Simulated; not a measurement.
## Is SnS topological?

Do the filled bands of SnS carry a topological index?

Main program and level: unnamed code; PBE, plane waves, spinors with spin–orbit coupling.

## Step 1: Set-up

The structure is cubic, space group Fm-3m (No. 225). Conventional cell: a = 5.800 Å, b = 5.800 Å, c = 5.800 Å, α = 90.00°, β = 90.00°, γ = 90.00°. Nearest to Sn lie 6 S at 2.90 Å. S has 6 Sn at 2.90 Å nearest. Farther neighbours and most contacts between anions are not listed.

The cell is taken from the Crystallography Open Database. 

## Step 2: SCF on spinors, the program

Spin–orbit coupling can change the order of the bands, so the run uses two-component states.

File input.yaml:

```yaml
crystal:
  lattice:
    - [0.0, 2.9, 2.9]
    - [2.9, 0.0, 2.9]
    - [2.9, 2.9, 0.0]
  atoms:
    - { symbol: Sn, position: [0.5, 0.5, 0.5] }
    - { symbol: S, position: [0.0, 0.0, 0.0] }
kpoints:
  mp_grid: { grid: [6, 6, 6] }
  band_path:
    path:
      - [0.0, 0.0, 0.0]
      - [0.5, 0.0, 0.5]
      - [0.625, 0.25, 0.625]
      - [0.375, 0.375, 0.75]
      - [0.0, 0.0, 0.0]
      - [0.5, 0.5, 0.5]
    npoints: 15
scf:
  occupations: { method: fermi_dirac, width: 0.05 }
  n_extra_bands: 8
  max_iter: 120
hamiltonian:
  xc: pbe
magnetization:
  noncollinear: true
  spin_orbit: true
output:
  write_bands: true
  eigenvalues: true
checkpoint:
  write: ck
```

On the command line:

```console
$ dft run input.yaml --threads 2 --pin off --max-ram 5120MiB --backend cpu --events-out ev --progress --plain --runs-dir out
```

Numbers of over 12 decimals in the logs are rounded to 6 here.

The log of the run:

```text
scf.n_extra_bands = 8 over 20 filled bands (N_el = 20.0): the run solves 28 bands
Engine: dft, aarch64-unknown-linux-gnu
Pseudopotentials: kind: paw_fr
Pseudopotential: Sn, paw_fr, valence charge 14, recommended cutoff 420 eV (normal), Sn.paw#standard-fr
Pseudopotential: S, paw_fr, valence charge 6, recommended cutoff 420 eV (normal), S.paw#standard-fr
Functional definition: PBE
[...]
k-point 0: bands = [... 16 lower, 6.0992, 6.0992, 6.0992, 6.0992, 12.9449, 12.9449, 13.7451, 13.7451, ... 4 higher]
  k-point 1: bands = [... 16 lower, 6.1271, 6.1271, 6.9735, 6.9735, 11.6659, 11.6659, 12.1689, 12.1689, ... 4 higher]
  k-point 2: bands = [... 16 lower, 6.2173, 6.2173, 8.0451, 8.0451, 10.1002, 10.1002, 10.5729, 10.5729, ... 4 higher]
  k-point 15: bands = [... 16 lower, 4.0737, 4.0737, 6.6911, 6.6911, 11.4406, 11.4406, 12.4715, 12.4715, ... 4 higher]
[key lines of the parts left out:]
SCF converged after 7 iterations
Magnetization: |M| = 0.0000 μB,  M = (+0.0000, +0.0000, +0.0000) μB
Free energy (F): -6929.247740 eV
Fermi energy:    8.964253 eV
```

It took 5.7 s on 2 threads of Arm Neoverse V2, shared host; peak memory 0.4 GiB.

Read from the output:

| Quantity | Value |
| --- | --- |
| Fermi energy | 8.964 eV |
| gap, the smaller of mesh and path | 0.672 eV |

The run, held to time reversal, converged; its Fermi energy lies at 8.96 eV on this program's zero.

## Step 3: Topological invariants

The run restarts from the converged density, follows the filled states over planes of the zone, and reads parities where the symmetry of the state allows it.

input.yaml, the sections that differ from step 2:

```yaml
kpoints:
  mp_grid: { grid: [6, 6, 6] }
checkpoint:
  read: ck
output:
  topological_invariants: true
# crystal, scf, hamiltonian, magnetization: as in step 2
```

The log of the run:

```text
[...]
Crystal: 2 atoms, lattice volume = 48.778 Å³
Basis set: ecut = 420 eV, 941 PW (Γ)
Bands: 28, of which v1, the nominal top of the filled ones, is band 20 counted from 1 (19 counted from 0)
Symmetry: 48 space group operations + 48 with time reversal
[...]
k-points: 16 of 216
[...]
Z2 = 0;(000), z4 = 0
  bands 20 and 21 are separated throughout the zone, as estimated from the states at the SCF's k-points
  smallest direct gap kept (no minimum is searched for): 0.1652 eV, known to 4.9e-4 eV, at k = (0.0104, 0.4688, 0.9479) in reciprocal vectors
  plane       ν
  k1 = 0      0
  k1 = 1/2    0
  k2 = 0      0
  k2 = 1/2    0
  k3 = 0      0
  k3 = 1/2    0
[key lines of the parts left out:]
Converged-ψ floor refinement (derivative, response, wavefunction or occupation consumer): ⟨swp⟩=7.6  Hψ=2185  notcnv=0
SCF converged after 2 iterations
Magnetization: |M| = 0.0000 μB,  M = (+0.0000, +0.0000, +0.0000) μB
Free energy (F): -6929.247740 eV
Fermi energy:    8.964258 eV
```

It took 26 s on 2 threads; peak memory 0.62 GiB.

Planes of the zone:

| normal | place | result |
| --- | --- | --- |
| b1 | centre | ν = 0 |
| b1 | face | ν = 0 |
| b2 | centre | ν = 0 |
| b2 | face | ν = 0 |
| b3 | centre | ν = 0 |
| b3 | face | ν = 0 |

Odd-parity filled bands at the time-reversal-invariant points:

| k | odd bands |
| --- | --- |
| (0.0, 0.0, 0.0) | 6 |
| (0.0, 0.0, 0.5) | 16 |
| (0.0, 0.5, 0.0) | 16 |
| (0.0, 0.5, 0.5) | 6 |
| (0.5, 0.0, 0.0) | 16 |
| (0.5, 0.0, 0.5) | 6 |
| (0.5, 0.5, 0.0) | 6 |
| (0.5, 0.5, 0.5) | 16 |

These indices vanish; phases protected by mirrors or rotations are not tested by them.

## Step 4: Outcome

```
direct gap between filled and empty bands : open
Z₂ indices                                : 0;(000)
Z₄ index from parities                    : 0
```

What this shows: These indices vanish; phases protected by mirrors or rotations are not tested by them.

[Logs and program files are shortened in this print: banners, set-up blocks, solver, clock and traceback lines can be left out without a mark of their own.]

[Logs are printed without paths, hosts, clocks, repeated set-up lines and the standing remarks that a program may print on its own settings, such as how far it seeks lower states.]

[Hosts, paths, dates, database ids (printed as entryN), source tags and the programs' standing remarks are cut or masked in the printed files.]

[Where a cell is said to come from a database of computed structures, the database is the Materials Project.]

[Lattice constants of own cells that a recipe calls measured were typed without a cited source.]
